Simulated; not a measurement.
## From r2SCAN to G0W0: SiO2 (Ima2)

Aim: the quasiparticle gap of SiO2 (Ima2), starting from r2SCAN.

Main program and level: unnamed code; r2SCAN, then G0W0 on it, plane waves, PAW.

## Step 1: The structure

It takes space group Ima2 (No. 46, orthorhombic). The conventional cell has a = 10.217 Å, b = 7.958 Å, c = 4.957 Å, α = 90.00°, β = 90.00°, γ = 90.00°. Nearest to Si lie 4 O at 1.61 to 1.62 Å. Nearest to O lie 2 Si at 1.62 Å. O has 2 Si at 1.61 Å nearest. Farther neighbours and most contacts between anions are not listed.

The cell and positions come from the Crystallography Open Database and are kept as given unless a step says otherwise. The default PAW set here is soft_2. Its files were made with PBE.

## Step 2: Bands along the symmetry lines

Levels along a band path and on the mesh show where this functional puts the band edges.

This step: DFT, r2SCAN, plane waves, PAW.

File input.yaml:

```yaml
crystal:
  lattice:
    - [-5.1085, 3.97895, 2.47825]
    - [5.1085, -3.97895, 2.47825]
    - [5.1085, 3.97895, -2.47825]
  atoms:
    - { symbol: Si, position: [0.8566, 0.60183, 0.45843] }
    - { symbol: Si, position: [0.1434, 0.39817, 0.54157] }
    - { symbol: Si, position: [0.8566, 0.89817, 0.75477] }
    - { symbol: Si, position: [0.1434, 0.10183, 0.24523] }
    - { symbol: O, position: [0.87536, 0.7641, 0.26992] }
    - { symbol: O, position: [0.49418, 0.60544, 0.73008] }
    - { symbol: O, position: [0.87536, 0.10544, 0.61126] }
    - { symbol: O, position: [0.49418, 0.2641, 0.38874] }
    - { symbol: O, position: [0.9661, 0.79157, 0.67453] }
    - { symbol: O, position: [0.11704, 0.29157, 0.32547] }
    - { symbol: O, position: [0.09431, 0.59431, 0.5] }
    - { symbol: O, position: [0.09431, 0.09431, 0.0] }
kpoints:
  mp_grid: { grid: [6, 6, 6] }
  band_path:
    path:
      - [[0.0, 0.0, 0.0], [0.5, -0.5, -0.5], [0.59833332, -0.59833332, -0.40166668]]
      - [[0.40166668, -0.40166668, 0.40166668], [0.0, 0.0, 0.0], [-0.30883604, -0.30883604, 0.30883604]]
      - [[0.30883604, -0.69116396, -0.30883604], [0.5, -0.5, -0.5]]
      - [[0.0, 0.0, 0.0], [0.0, -0.5, 0.0], [0.25, -0.75, 0.25], [0.0, -0.5, 0.5], [0.0, 0.0, 0.0], [0.5, -0.5, 0.0], [0.25, -0.75, 0.25]]
    npoints: 10
hamiltonian:
  xc: r2scan
scf:
  occupations: { method: fermi_dirac, width: 0.02 }
  n_extra_bands: 8
output:
  eigenvalues: true
```

The run is started by

```console
dft run input.yaml --threads 16 --pin off --max-ram 82944MiB --backend cuda --events-out ev --progress --plain --runs-dir out --devices 1 --max-vram 78GiB
```

Numbers of over 12 decimals in the logs are rounded to 6 here.

The log of the run:

```text
scf.n_extra_bands = 8 over 32 filled bands (N_el = 64.0): the run solves 40 bands
GPUs: using 1 of 1 available (devices: 1).
Engine: dft, aarch64-unknown-linux-gnu
Pseudopotentials: kind: paw
Pseudopotential: Si, paw, valence charge 4, recommended cutoff 500 eV (meta_gga), Si.paw
Pseudopotential: O, paw, valence charge 6, recommended cutoff 500 eV (meta_gga), O.paw
Functional definition: r2SCAN
  parameter k0 = 0.174
  parameter k1 = 0.065
  parameter a1 = 4.9479
  exchange = r2scan_x(k0 = k0, k1 = k1, a1 = a1)
  correlation = r2scan_c
device memory: the entry about to start is reckoned to put 6.7 GiB on a device that reports 136.3 GiB free (of which the cap on the GPU budget leaves the run 78.0 GiB)
GPU FFT provider: cuFFT
GPU libraries: cuBLAS 13.8.1, cuFFT 12.4.0, cuSOLVER 12.3.2
GPU matrix products: emulated (plane waves: as basis.precision tells), large ones in fixed point in workspaces of 1.00 GiB
Crystal: 12 atoms, lattice volume = 201.496 Å³
Basis set: ecut = 500 eV, 5089 PW (Γ), exchange–correlation on 216×216×216 points (64 copies of the dense FFT grid, shifted against one another)
Bands: 40, of which v1, the nominal top of the filled ones, is band 32 counted from 1 (31 counted from 0)
Symmetry: 4 space group operations
Space group: Ima2 (ITA 46), of the structure as read, at distance tolerance 5.9e-5 Å
k-points: 46 of 216 (time reversal used)
Non-local potential: Si, projectors of the file, l = 0: 2, l = 1: 2, l = 2: 2
Non-local potential: O, projectors of the file, l = 0: 2, l = 1: 2, l = 2: 1
PAW form: soft (Blöchl's): semilocal exchange-correlation on the pseudo side does not see the compensation charge
PAW frozen core: Si, regenerated for the run's functional (the file was generated under x = pbe(κ = 0.804, μ = 0.219515), c = pbe(β = 0.066725))
PAW frozen core: O, regenerated for the run's functional (the file was generated under x = pbe(κ = 0.804, μ = 0.219515), c = pbe(β = 0.066725))
PAW one-centre angular grid: Si, 302 points (default); XC on 160 Gauss nodes
PAW one-centre angular grid: O, 302 points (default); XC on 160 Gauss nodes
Initial density: superposition of atomic densities (neutral atoms: chi_scale 0, normalization atom), corrected by the library's trained network
Initial wavefunctions: pseudopotential atomic-orbital guess
GPU buffer pool allocated for 157464 grid points (all kernels)
GPU transforms: local potential and band sums: pruned to the plane-wave sphere, on 54×54×54
Functional: x = r2scan, c = r2scan; τ floored in thin density (d = 2e-4 eV/Å³)
SCF iter   1: F=—  HF=-7119.735727 eV  |F-HF|=—  |Δ(HF+E_count)|=         —  Δρ=6.64e-3  dr2=9.11e-2  dr2_τ=1.04e0  ethr=1.77e-3  ⟨swp⟩=9.6  Hψ=10568  notcnv=0  defer=2
preconditioner: auto → Resta (q_TF=auto, 2.254 Å⁻¹)  ε∞=2.5  [insulator: Δε(μ)=6.589 eV  Ē_g=17.140 eV  σ=0.020 eV  W_gap=1.00  n_scr=44 (ndim 8)  ℏωp=20.9 eV  f_vac=0.319  D(μ)=0.00/eV (n_scr^D=0)  ε∞_Penn≈2.5  vacuum switching on, ρ_ref=2.1e-2 e/Å³]
SCF iter   2: F=—  HF=-7120.066875 eV  |F-HF|=—  |Δ(HF+E_count)|=   3.31e-1  Δρ=4.16e-3  dr2=2.23e-2  dr2_τ=2.11e-3  ethr=1.42e-4  ⟨swp⟩=4.0  Hψ=4270  notcnv=0  defer=138
SCF iter   3: F=—  HF=-7120.067568 eV  |F-HF|=—  |Δ(HF+E_count)|=   6.94e-4  Δρ=7.92e-4  dr2=1.10e-3  dr2_τ=2.45e-4  ethr=3.49e-5  ⟨swp⟩=4.4  Hψ=4542  notcnv=0  defer=169
SCF iter   4: F=—  HF=-7120.067597 eV  |F-HF|=—  |Δ(HF+E_count)|=   2.92e-5  Δρ=2.34e-4  dr2=6.60e-5  dr2_τ=1.12e-5  ethr=1.72e-6  ⟨swp⟩=2.5  Hψ=3326  notcnv=0  defer=169
SCF iter   5: F=—  HF=-7120.067845 eV  |F-HF|=—  |Δ(HF+E_count)|=   2.48e-4  Δρ=7.51e-5  dr2=5.39e-6  dr2_τ=1.14e-6  ethr=1.03e-7  ⟨swp⟩=2.0  Hψ=3153  notcnv=0  defer=182
SCF iter   6: F=—  HF=-7120.067849 eV  |F-HF|=—  |Δ(HF+E_count)|=   3.46e-6  Δρ=2.21e-5  dr2=9.89e-7  dr2_τ=4.00e-8  ethr=8.42e-9  ⟨swp⟩=2.0  Hψ=2765  notcnv=0  defer=182
SCF iter   7: F=-7120.067849 eV  HF=-7120.067849 eV  |F-HF|=1.19e-8  |Δ(HF+E_count)|=   2.34e-7  Δρ=3.60e-6  dr2=2.53e-8  dr2_τ=2.09e-9  ethr=1.56e-10  ⟨swp⟩=10.8  Hψ=8041  notcnv=0
SCF 1 converged in 7 iterations: F = -7120.067849 eV  dr2 = 2.53e-8
  greatest PAW one-centre occupation: 0.870 electrons in one spin orbital (limit 2), on the O atom at site 5 (counted from 0), in its partial waves of l = 0
device memory: the entry about to start is reckoned to put 11.0 GiB on a device that reports 135.1 GiB free (of which the cap on the GPU budget leaves the run 78.0 GiB)
NSCF: frozen V_eff on 114 k-points, pencils in batches of 32, up to order 176
SCF converged after 7 iterations
Free energy (F): -7120.067849 eV
Harris-Foulkes:  -7120.067849 eV  (|F-HF|=1.19e-8)
Internal energy: -7120.067849 eV  (E = F + TS)
E sigma→0 (E₀):  -7120.067849 eV
Fermi energy:    2.756004 eV
--- Per-component energies (eV) ---
  E_band       = -486.501704
  E_kinetic    = 1618.192874
  E_local      = -5713.566272  (includes V_loc(G=0)·N_el)
  E_nonlocal   = 471.378978
  E_hartree    = 2223.480158
  E_xc         = -800.002590
  E_vxc        = -1059.472415  (∫ρ·V_xc dr)
  E_paw        = -3366.697214  (= ΣΔE_a)
  E_vpaw       = -317.115610  (= ΣTr[D̂ρ^β])
  E_aug_tail   = 0.008366  (compensation charges beyond the density's cutoff)
  E_vtau       = 67.101341  (kinetic-family band-sum trace: ∫τ·v_τ [+ j·A + Jᵃ·Aᵃ] dr)
  E_ewald      = -1552.300889
  E_core_change = -0.561259  (= ΣΔE_core)
  E_smearing   = -0.000000  (= −TS)
  E_closure    = 0.000000  (closes the sum)
  Σ components = -7120.067849   (vs F -7120.067849, Δ=0.00e0)
--- Band table (eV; the first three rows and the last of 46) ---
  k-point 0: bands = [... 28 lower, -1.3698, -1.2014, -0.9466, -0.7815, 5.9699, 9.5196, 9.5576, 9.7273, ... 4 higher]
  k-point 1: bands = [... 28 lower, -1.3899, -1.1622, -0.9349, -0.7496, 6.1438, 8.9941, 9.6275, 9.6863, ... 4 higher]
  k-point 2: bands = [... 28 lower, -1.3329, -1.1457, -0.8696, -0.7003, 6.6145, 8.2010, 9.6065, 9.7252, ... 4 higher]
  k-point 45: bands = [... 28 lower, -1.4935, -1.0918, -0.6074, -0.5844, 7.9295, 7.9556, 8.5733, 8.9361, ... 4 higher]
```

The job ended after 3.8 s (1 × NVIDIA GB200 (shared by 2 runs) with 16 threads of Arm Neoverse V2, shared host; peak memory 1.4 GiB).

Reading the cycles: dr2 is the Hartree energy of the density residual (eV), the measure of convergence; HF is the Harris–Foulkes estimate of the energy, which meets the free energy F at convergence.

Numbers from this step:

| Quantity | Value |
| --- | --- |
| filled bands | 32 |
| gap | 6.470 eV |
| valence top at | S |
| conduction bottom at | Γ |
| least direct gap | 6.751 eV |

Over mesh and path the gap is 6.470 eV, from k = (0.000, -0.500, 0.500) to k = Γ. The least direct gap found is 6.751 eV, at k = Γ.

The electronic bands at the labelled points (eV, zero at the top of the highest nominally filled band):

```tsv
point	band 29	band 30	band 31	band 32	band 33	band 34	band 35	band 36
Γ	-0.87	-0.70	-0.45	-0.28	6.47	10.02	10.06	10.23
halfway	-0.97	-0.63	-0.24	-0.18	7.05	9.38	9.75	10.10
X	-0.99	-0.59	-0.11	-0.08	8.43	8.46	9.07	9.44
halfway	-0.96	-0.60	-0.13	-0.08	8.44	8.48	8.87	9.63
U2	-0.89	-0.61	-0.18	-0.08	8.37	8.56	8.63	9.89
jump to Y0	-0.89	-0.61	-0.18	-0.08	8.37	8.56	8.63	9.89
halfway	-0.80	-0.58	-0.52	-0.18	7.06	9.15	9.34	10.15
Γ	-0.87	-0.70	-0.45	-0.28	6.47	10.02	10.06	10.23
halfway	-0.85	-0.72	-0.52	-0.15	7.38	9.94	10.03	10.09
Λ0	-0.94	-0.90	-0.23	-0.06	9.14	9.20	9.37	9.68
jump to G2	-0.94	-0.90	-0.23	-0.06	9.14	9.20	9.37	9.68
halfway	-0.98	-0.73	-0.13	-0.07	8.63	8.73	9.22	9.42
X	-0.99	-0.59	-0.11	-0.08	8.43	8.46	9.07	9.44
jump to Γ	-0.87	-0.70	-0.45	-0.28	6.47	10.02	10.06	10.23
halfway	-0.89	-0.77	-0.40	-0.17	7.23	9.87	9.94	10.22
R	-0.90	-0.90	-0.16	-0.16	8.89	8.89	9.92	9.92
halfway	-0.91	-0.91	-0.17	-0.17	9.01	9.01	9.81	9.81
W	-0.92	-0.92	-0.17	-0.17	9.23	9.23	9.57	9.57
halfway	-0.94	-0.85	-0.34	-0.04	8.94	9.45	9.57	9.72
S	-0.93	-0.78	-0.46	0.00	8.83	9.40	9.77	9.79
halfway	-0.88	-0.67	-0.56	-0.14	7.30	9.73	9.77	10.05
Γ	-0.87	-0.70	-0.45	-0.28	6.47	10.02	10.06	10.23
halfway	-0.88	-0.64	-0.41	-0.22	6.85	9.10	10.15	10.17
T	-0.72	-0.71	-0.32	-0.18	7.61	8.10	10.07	10.27
halfway	-0.90	-0.82	-0.26	-0.16	8.16	8.43	9.99	10.19
W	-0.92	-0.92	-0.17	-0.17	9.23	9.23	9.57	9.57
```

(Part 1 of 2 ends here.)

[Paths, hosts, dates, memory and timing lines, banners, echoed tables and standing remarks are left out of the program output.]

[Logs are printed without paths, hosts, clocks, repeated set-up lines and the standing remarks that a program may print on its own settings, such as how far it seeks lower states.]

[Runs of the session that timed out or met a known fault of the program may be left out.]

[Cells called generated may have been cut or substituted from an entry of the Crystallography Open Database or the Materials Project.]

[Hosts, paths, dates, database ids (printed as entryN), source tags and the programs' standing remarks are cut or masked in the printed files.]

[Where an RPA ε∞ is given, it is that of the G0W0 mesh and is not shown converged in it. Names of k-points follow the symmetry that the program found, which can be lower than the space group named. Band edges on a path are those of the sampled points; other points can move an edge, and change direct to indirect where valleys lie close.]

[Hybrid gaps are those of their k-mesh and are not shown converged in it.]
